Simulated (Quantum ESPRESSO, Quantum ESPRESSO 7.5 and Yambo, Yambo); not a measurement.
# WSeS (2H monolayer (Janus)): G0W0 with Yambo, start to end

Aim: the G0W0 gap of WSeS (2H monolayer (Janus)) on PBE, step by step.

Main program and level: Quantum ESPRESSO 7.5 and Yambo 5.3.0; PBE and many-body steps on it, plane waves.

**The experiments to reproduce.**

- Gap 1.84 eV: optical gap, neutral exciton emission from PL; photoluminescence; 300 K; monolayer (non-encapsulated monolayer on SiO2/Si) (“The Defects Genome of 2D Janus Transition Metal Dichalcogenides”, 2024, arxiv:2403.06165).

**1. Set-up**

The cell holds 3 atoms: 1 W, 1 S and 1 Se. Cell: a = 3.253 Å, b = 3.253 Å, c = 16.000 Å, α = 90.0°, β = 90.0°, γ = 120.0°. Vacuum lies along c.

The structure was relaxed with PBE. The runs that relaxed it are not among those shown. Spin-orbit coupling is left out unless a step names it.

**2. Ground state**

This step: Quantum ESPRESSO 7.5; DFT, PBE, plane waves, norm-conserving pseudopotentials.

The ground-state density comes first.

Contents of pw.in:

```
&control
  calculation = 'scf'
  prefix = 'x'
  outdir = 'o'
  pseudo_dir = 'pseudo'
/
&system
  ibrav = 0
  nat = 3
  ntyp = 3
  ecutwfc = 104.0
  nbnd = 27
  force_symmorphic = .true.
/
&electrons
  conv_thr = 1e-10
  electron_maxstep = 80
  mixing_beta = 0.5
/
ATOMIC_SPECIES
  W 183.84 W.upf
  S 32.06 S.upf
  Se 78.971 Se.upf
CELL_PARAMETERS angstrom
  3.2527571204 -0.0000000001 0.0000000000
  -1.6263785601 2.8169702987 0.0000000000
  0.0000000000 0.0000000000 16.0000000000
ATOMIC_POSITIONS crystal
  W 0.3333333333 0.6666666667 0.5036943760
  S 0.6666666667 0.3333333333 0.5997470333
  Se 0.6666666667 0.3333333333 0.3965585907
K_POINTS automatic
  12 12 1 0 0 0
```

Launch:

```sh
> OMP_NUM_THREADS=1 mpirun -n 8 pw.x -nk 8 -in pw.in > pw.out
```

Output:

```text
Program PWSCF v.7.5 starts

     This program is part of the open-source Quantum ESPRESSO suite
     for quantum simulation of materials; please cite
         "P. Giannozzi et al., J. Phys.:Condens. Matter 21 395502 (2009);
         "P. Giannozzi et al., J. Phys.:Condens. Matter 29 465901 (2017);
         "P. Giannozzi et al., J. Chem. Phys. 152 154105 (2020);
     in publications or presentations arising from this work. More details at
     Message from routine setup:
     using ibrav=0 with symmetry is DISCOURAGED, use correct ibrav instead

     G-vector sticks info

     bravais-lattice index     =            0
     lattice parameter (alat)  =       6.1468  a.u.
     unit-cell volume          =     989.3512 (a.u.)^3
     number of atoms/cell      =            3
     number of atomic types    =            3
     number of electrons       =        44.00
     number of Kohn-Sham states=           27
     kinetic-energy cutoff     =     104.0000  Ry
     charge density cutoff     =     416.0000  Ry
     scf convergence threshold =      1.0E-10
     mixing beta               =       0.5000
     number of iterations used =            8  plain     mixing
     Exchange-correlation= PBE
                           (   1   4   3   4   0   0   0)

     celldm(1)=   6.146820  celldm(2)=   0.000000  celldm(3)=   0.000000
     celldm(4)=   0.000000  celldm(5)=   0.000000  celldm(6)=   0.000000

     crystal axes: (cart. coord. in units of alat)
               a(1) = (   1.000000  -0.000000   0.000000 )
               a(2) = (  -0.500000   0.866025   0.000000 )
               a(3) = (   0.000000   0.000000   4.918904 )

     reciprocal axes: (cart. coord. in units 2 pi/alat)
               b(1) = (  1.000000  0.577350 -0.000000 )
               b(2) = (  0.000000  1.154701 -0.000000 )
               b(3) = ( -0.000000 -0.000000  0.203297 )
     Pseudo is Norm-conserving + core correction, Zval = 14.0
     Generated using ONCVPSP code by D. R. Hamann
     Using radial grid of 1396 points,  8 beta functions with:
     Pseudo is Norm-conserving + core correction, Zval =  6.0
     Generated using ONCVPSP code by D. R. Hamann
     Using radial grid of 1146 points,  6 beta functions with:
     Pseudo is Norm-conserving + core correction, Zval = 24.0
     Generated using ONCVPSP code by D. R. Hamann
     Using radial grid of 1214 points,  6 beta functions with:
     W                14.00   183.84000     W ( 1.00)
     S                 6.00    32.06000     S ( 1.00)
     Se               24.00    78.97100     Se( 1.00)

      6 Sym. Ops. (no inversion) found

   Cartesian axes

     site n.     atom                  positions (alat units)
         1        W      tau(   1) = (  -0.0000000   0.5773503   2.4776243  )
         2        S      tau(   2) = (   0.5000000   0.2886751   2.9500981  )
         3        Se     tau(   3) = (   0.5000000   0.2886751   1.9506336  )

     number of k points=    19
                       cart. coord. in units 2pi/alat
        k(    1) = (   0.0000000   0.0000000   0.0000000), wk =   0.0138889
        k(    2) = (   0.0000000   0.0962250   0.0000000), wk =   0.0833333
        k(    3) = (   0.0000000   0.1924501   0.0000000), wk =   0.0833333
        k(    4) = (   0.0000000   0.2886751   0.0000000), wk =   0.0833333
        k(    5) = (   0.0000000   0.3849002   0.0000000), wk =   0.0833333
        k(    6) = (   0.0000000   0.4811252   0.0000000), wk =   0.0833333
        k(    7) = (  -0.0000000  -0.5773503   0.0000000), wk =   0.0416667
        k(    8) = (   0.0833333   0.1443376   0.0000000), wk =   0.0833333
        k(    9) = (   0.0833333   0.2405626   0.0000000), wk =   0.1666667
        k(   10) = (   0.0833333   0.3367877   0.0000000), wk =   0.1666667
     [... 7 further rows ...]
        k(   18) = (   0.2500000   0.5292377   0.0000000), wk =   0.1666667
        k(   19) = (   0.3333333   0.5773503   0.0000000), wk =   0.0277778

     Dense  grid:   141497 G-vectors     FFT dimensions: (  40,  40, 200)

     Initial potential from superposition of free atoms

     starting charge      43.9994, renormalised to      44.0000
     Starting wfcs are   27 randomized atomic wfcs

     per-process dynamical memory:   110.0 Mb

     Self-consistent Calculation

     iteration #  1     ecut=   104.00 Ry     beta= 0.50

     Threshold (ethr) on eigenvalues was too large:
     Diagonalizing with lowered threshold

     total energy              =    -850.42916785 Ry
     estimated scf accuracy    <       0.09945426 Ry

     iteration #  2     ecut=   104.00 Ry     beta= 0.50

     total energy              =    -850.41542424 Ry
     estimated scf accuracy    <       0.19003751 Ry

     iteration #  3     ecut=   104.00 Ry     beta= 0.50

     total energy              =    -850.44923470 Ry
     estimated scf accuracy    <       0.05610266 Ry

     iteration #  4     ecut=   104.00 Ry     beta= 0.50

     total energy              =    -850.45465187 Ry
     estimated scf accuracy    <       0.00201908 Ry

     iteration #  5     ecut=   104.00 Ry     beta= 0.50

     total energy              =    -850.45501079 Ry
     estimated scf accuracy    <       0.00248703 Ry

     iteration #  6     ecut=   104.00 Ry     beta= 0.50

     total energy              =    -850.45527760 Ry
     estimated scf accuracy    <       0.00006080 Ry

     iteration #  7     ecut=   104.00 Ry     beta= 0.50

     total energy              =    -850.45529243 Ry
     estimated scf accuracy    <       0.00000722 Ry

     iteration #  8     ecut=   104.00 Ry     beta= 0.50

     total energy              =    -850.45529341 Ry
     estimated scf accuracy    <       0.00000043 Ry

     iteration #  9     ecut=   104.00 Ry     beta= 0.50

     total energy              =    -850.45529355 Ry
     estimated scf accuracy    <       0.00000006 Ry

     iteration # 10     ecut=   104.00 Ry     beta= 0.50

     total energy              =    -850.45529355 Ry
     estimated scf accuracy    <          2.8E-09 Ry

     iteration # 11     ecut=   104.00 Ry     beta= 0.50

     End of self-consistent calculation

          k = 0.0000 0.0000 0.0000 ( 17583 PWs)   bands (ev):

  -206.3350-145.8336-145.8336-145.7891 -72.5245 -46.0288 -46.0288 -45.9900
   -45.9900 -45.9763 -36.7493 -36.6164 -36.6164 -13.1995 -11.7206  -4.6531
    -1.1558  -1.1558  -0.6773   0.2607   0.2607   1.4630   4.4249   4.4249
     4.6612   4.6612   5.8026

          k = 0.0000 0.0962 0.0000 ( 17633 PWs)   bands (ev):

  -206.3350-145.8336-145.8336-145.7891 -72.5237 -46.0288 -46.0284 -45.9902
   -45.9901 -45.9761 -36.7459 -36.6343 -36.6206 -13.0929 -11.6727  -4.5210
    -1.4821  -1.0776  -0.8417   0.1132   0.2507   1.4175   4.2368   4.3196
     4.4813   4.6774   6.0370

          k = 0.0000 0.1925 0.0000 ( 17645 PWs)   bands (ev):

  -206.3350-145.8336-145.8336-145.7891 -72.5215 -46.0288 -46.0275 -45.9905
   -45.9902 -45.9757 -36.7368 -36.6827 -36.6319 -12.7877 -11.5368  -4.1589
    -2.1648  -1.3687  -0.9379  -0.1450   0.1124   1.1833   3.7122   4.2414
     4.2729   5.0884   6.4704

          k = 0.0000 0.2887 0.0000 ( 17667 PWs)   bands (ev):

     [... further k-points ...]

     highest occupied, lowest unoccupied level (ev):     1.5290    3.2243

!    total energy              =    -850.45529356 Ry
     estimated scf accuracy    <          5.4E-11 Ry

     The total energy is the sum of the following terms:
     one-electron contribution =   -2606.37280587 Ry
     hartree contribution      =    1271.25331440 Ry
     xc contribution           =     -97.21373531 Ry
     ewald contribution        =     581.87793323 Ry

     convergence has been achieved in  11 iterations

     XML data file, charge density, pseudopotentials, collected wavefunctions

=------------------------------------------------------------------------------=
   JOB DONE.
=------------------------------------------------------------------------------=
```

It took 29 s on 8 MPI ranks of Arm Neoverse V2, shared host; peak memory 1.4 GiB; 3.7 min of CPU time.

Numbers from this step:

```yaml
total_energy: -11571.0337 eV
gap: 1.695 eV
k_of_the_valence_top: 0.3333, 0.3333, 0
k_of_the_conduction_bottom: 0.3333, 0.3333, 0
least_direct_gap: 1.695 eV
```

The gap is direct, at (0.333, 0.333, 0.000).

**3. Bands along the symmetry lines**

Levels along a band path, at the cheap level, show where the edges lie and whether the meshes to come will hold them.

Contents of pw.in:

```
&control
  calculation = 'bands'
  prefix = 'x'
  outdir = 'o'
  pseudo_dir = 'pseudo'
/
&system
  ibrav = 0
  nat = 3
  ntyp = 3
  ecutwfc = 104.0
  nbnd = 28
  force_symmorphic = .true.
/
&electrons
  conv_thr = 1e-9
  electron_maxstep = 80
  diago_full_acc = .true.
  diago_thr_init = 5e-6
/
ATOMIC_SPECIES
  W 183.84 W.upf
  S 32.06 S.upf
  Se 78.971 Se.upf
CELL_PARAMETERS angstrom
  3.2527571204 -0.0000000001 0.0000000000
  -1.6263785601 2.8169702987 0.0000000000
  0.0000000000 0.0000000000 16.0000000000
ATOMIC_POSITIONS crystal
  W 0.3333333333 0.6666666667 0.5036943760
  S 0.6666666667 0.3333333333 0.5997470333
  Se 0.6666666667 0.3333333333 0.3965585907
K_POINTS crystal
  25
  0.00000000 0.00000000 0.00000000 1
  0.06250000 0.00000000 0.00000000 1
  0.12500000 0.00000000 0.00000000 1
  0.18750000 0.00000000 0.00000000 1
  0.25000000 0.00000000 0.00000000 1
  0.31250000 0.00000000 0.00000000 1
  0.37500000 0.00000000 0.00000000 1
  0.43750000 0.00000000 0.00000000 1
  0.50000000 0.00000000 0.00000000 1
  0.47916667 0.04166667 0.00000000 1
  0.45833333 0.08333333 0.00000000 1
  0.43750000 0.12500000 0.00000000 1
  0.41666666 0.16666666 0.00000000 1
  0.39583333 0.20833333 0.00000000 1
  0.37500000 0.25000000 0.00000000 1
  0.35416666 0.29166666 0.00000000 1
  0.33333333 0.33333333 0.00000000 1
  0.29166666 0.29166666 0.00000000 1
  0.25000000 0.25000000 0.00000000 1
  0.20833333 0.20833333 0.00000000 1
  0.16666666 0.16666666 0.00000000 1
  0.12500000 0.12500000 0.00000000 1
  0.08333333 0.08333333 0.00000000 1
  0.04166667 0.04166667 0.00000000 1
  0.00000000 0.00000000 0.00000000 1
```

Output:

```text
[banner, memory and clock lines left out]
Program PWSCF v.7.5 starts

     Atomic positions and unit cell read from directory:
     o/x.save/

     Message from routine setup:
     using ibrav=0 with symmetry is DISCOURAGED, use correct ibrav instead

     G-vector sticks info

     bravais-lattice index     =            0
     lattice parameter (alat)  =       6.1468  a.u.
     unit-cell volume          =     989.3512 (a.u.)^3
     number of atoms/cell      =            3
     number of atomic types    =            3
     number of electrons       =        44.00
     number of Kohn-Sham states=           28
     kinetic-energy cutoff     =     104.0000  Ry
     charge density cutoff     =     416.0000  Ry
     Exchange-correlation= PBE
                           (   1   4   3   4   0   0   0)

     celldm(1)=   6.146820  celldm(2)=   0.000000  celldm(3)=   0.000000
     celldm(4)=   0.000000  celldm(5)=   0.000000  celldm(6)=   0.000000

     crystal axes: (cart. coord. in units of alat)
               a(1) = (   1.000000  -0.000000   0.000000 )
               a(2) = (  -0.500000   0.866025   0.000000 )
               a(3) = (   0.000000   0.000000   4.918904 )

     reciprocal axes: (cart. coord. in units 2 pi/alat)
               b(1) = (  1.000000  0.577350 -0.000000 )
               b(2) = (  0.000000  1.154701 -0.000000 )
               b(3) = ( -0.000000 -0.000000  0.203297 )
     Pseudo is Norm-conserving + core correction, Zval = 14.0
     Generated using ONCVPSP code by D. R. Hamann
     Using radial grid of 1396 points,  8 beta functions with:
     Pseudo is Norm-conserving + core correction, Zval =  6.0
     Generated using ONCVPSP code by D. R. Hamann
     Using radial grid of 1146 points,  6 beta functions with:
     Pseudo is Norm-conserving + core correction, Zval = 24.0
     Generated using ONCVPSP code by D. R. Hamann
     Using radial grid of 1214 points,  6 beta functions with:
     W                14.00   183.84000     W ( 1.00)
     S                 6.00    32.06000     S ( 1.00)
     Se               24.00    78.97100     Se( 1.00)

      6 Sym. Ops. (no inversion) found

   Cartesian axes

     site n.     atom                  positions (alat units)
         1        W      tau(   1) = (  -0.0000000   0.5773503   2.4776243  )
         2        S      tau(   2) = (   0.5000000   0.2886751   2.9500981  )
         3        Se     tau(   3) = (   0.5000000   0.2886751   1.9506336  )

     number of k points=    25
                       cart. coord. in units 2pi/alat
        k(    1) = (   0.0000000   0.0000000   0.0000000), wk =   0.0800000
        k(    2) = (   0.0625000   0.0360844   0.0000000), wk =   0.0800000
        k(    3) = (   0.1250000   0.0721688   0.0000000), wk =   0.0800000
[...]
[... 13 further rows ...]
        k(   24) = (   0.0416667   0.0721688   0.0000000), wk =   0.0800000
        k(   25) = (   0.0000000   0.0000000   0.0000000), wk =   0.0800000

     Dense  grid:   141497 G-vectors     FFT dimensions: (  40,  40, 200)

     The potential is recalculated from file :
     o/x.save/charge-density

     Starting wfcs are   27 randomized atomic wfcs +    1 random wfcs

     Band Structure Calculation

     End of band structure calculation

          k = 0.0000 0.0000 0.0000 ( 17583 PWs)   bands (ev):

  -206.3350-145.8336-145.8336-145.7891 -72.5245 -46.0288 -46.0288 -45.9901
   -45.9901 -45.9763 -36.7493 -36.6165 -36.6165 -13.1996 -11.7206  -4.6531
    -1.1558  -1.1558  -0.6773   0.2607   0.2607   1.4630   4.4249   4.4249
     4.6612   4.6612   5.8023   6.6160

          k = 0.0625 0.0361 0.0000 ( 17641 PWs)   bands (ev):

  -206.3350-145.8336-145.8336-145.7891 -72.5241 -46.0288 -46.0286 -45.9901
   -45.9901 -45.9762 -36.7474 -36.6266 -36.6189 -13.1393 -11.6936  -4.5782
[...]
4.4901   4.6381   5.9509   6.7174

          k = 0.1250 0.0722 0.0000 ( 17649 PWs)   bands (ev):

  -206.3350-145.8337-145.8336-145.7891 -72.5228 -46.0288 -46.0281 -45.9904
[...]
4.3770   4.8595   6.2344   6.9500

[...]
k = 0.0417 0.0722 0.0000 ( 17640 PWs)   bands (ev):

  -206.3350-145.8336-145.8336-145.7891 -72.5239 -46.0288 -46.0286 -45.9902
[...]
4.4990   4.6489   5.9901   6.7441

          k = 0.0000 0.0000 0.0000 ( 17583 PWs)   bands (ev):

  -206.3350-145.8336-145.8336-145.7891 -72.5245 -46.0288 -46.0288 -45.9901
   -45.9901 -45.9763 -36.7493 -36.6165 -36.6165 -13.1996 -11.7206  -4.6531
    -1.1558  -1.1558  -0.6773   0.2607   0.2607   1.4630   4.4249   4.4249
     4.6612   4.6612   5.8023   6.6161

     XML data file, pseudopotentials, collected wavefunctions
```

Wall time 12 s (8 MPI ranks); peak memory 1.1 GiB; 92 s of CPU time.

Numbers from this step:

```yaml
gap: 1.695 eV
k_of_the_valence_top: 0.3333, 0.3333, 0
k_of_the_conduction_bottom: 0.3333, 0.3333, 0
least_direct_gap: 1.695 eV
```

The gap is 1.695 eV, as in the run before at this level.

Electronic bands along the path, in eV, zero at the top of the highest filled band:

```
  point  band 19  band 20  band 21  band 22  band 23  band 24  band 25  band 26
      Γ    -2.21    -1.27    -1.27    -0.07     2.90     2.90     3.13     3.13
halfway    -2.59    -1.71    -1.61    -0.79     2.06     2.48     3.05     4.00
      M    -3.19    -2.12    -1.03    -0.90     2.61     2.95     3.82     4.53
halfway    -3.34    -2.70    -2.12    -0.36     2.31     3.23     3.63     4.44
      K    -3.78    -3.24    -2.32     0.00     1.70     3.10     3.74     5.17
halfway    -3.27    -2.07    -1.42    -0.70     1.82     2.57     2.89     4.35
      Γ    -2.21    -1.27    -1.27    -0.07     2.90     2.90     3.13     3.13
```

(Continued in part 2 of 3.)

[Paths, hosts, dates, memory and timing lines, banners, echoed tables and standing remarks are left out of the program output.]

[Logs are printed without paths, hosts, clocks, repeated set-up lines and the standing remarks that a program may print on its own settings, such as how far it seeks lower states.]

[Runs of the session that timed out or met a known fault of the program may be left out.]

[Hosts, paths, dates, database ids (printed as entryN), source tags and the programs' standing remarks are cut or masked in the printed files.]
